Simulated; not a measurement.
Records of electronic-structure calculations.

```cif
data_bahofe2o5
_symmetry_space_group_name_H-M 'P4/mmm'
_symmetry_Int_Tables_number 123
_cell_length_a 3.9257
_cell_length_b 3.9257
_cell_length_c 7.5619
_cell_angle_alpha 90.000
_cell_angle_beta 90.000
_cell_angle_gamma 90.000
_cell_volume 116.53
loop_
_atom_site_label
_atom_site_type_symbol
_atom_site_symmetry_multiplicity
_atom_site_Wyckoff_symbol
_atom_site_fract_x
_atom_site_fract_y
_atom_site_fract_z
_atom_site_occupancy
Ho1 Ho 1 b 0.00000 0.00000 0.50000 1
Ba1 Ba 1 a 0.00000 0.00000 0.00000 1
Fe1 Fe 2 h 0.50000 0.50000 0.73579 1
O1 O 4 i 0.00000 0.50000 0.68570 1
O2 O 1 c 0.50000 0.50000 0.00000 1
_calc_subject 'Dielectric function and optical constants of BaHoFe2O5'
_calc_method 'DFT, PBE, plane-wave PAW, default files, scalar-relativistic, independent-particle optical response without local fields'
_calc_program 'unnamed code'
_calc_settings 'response mesh 6×6×4, line width 0.1 eV, cutoff 420 eV, Fermi-Dirac occupations, smearing width 0.05 eV, collinear spin, starting moments 4 0 3 3 0 0 0 0 0 μB'
_calc_cost '1 run, 33 min in all on 4 threads of Intel Xeon at 2.50GHz (Skylake/Cascade Lake), shared host (the runs of this entry)'
_calc_notes 'In doubt: warnings of the run leave room for a lower electronic state, so energies may not be the lowest and differences between runs may mislead; a part-filled 4f shell, where there is one, can sit in one of many states, so energies may not be the lowest and differences between runs may mislead. The run is spin-polarised, with a total moment of 11.99 μB a cell (absolute 12.06). The program’s warnings: look outside group, optics on partly filled bands and other magnetic order. The Fermi-Dirac width of 0.05 eV acts as an electron temperature of 580 K in the carriers’ term. In the base run ε includes the program’s bounded estimate of what the bands above those summed add. Open f shells are treated without a Hubbard term, which puts f bands too near the Fermi level. Spin-orbit coupling is left out although heavy atoms are present. The magnetic state comes from one start and need not be the lowest.'
_calc_main_peak_of_the_optical_conductivity_above_1_ev_first_axis '10.3 eV'
_calc_drude_plasma_energy_first_axis '3.08 eV'
```

[Logs are printed without paths, hosts, clocks, repeated set-up lines and the standing remarks that a program may print on its own settings, such as how far it seeks lower states.]

[Hosts, paths, dates, database ids (printed as entryN), source tags and the programs' standing remarks are cut or masked in the printed files.]
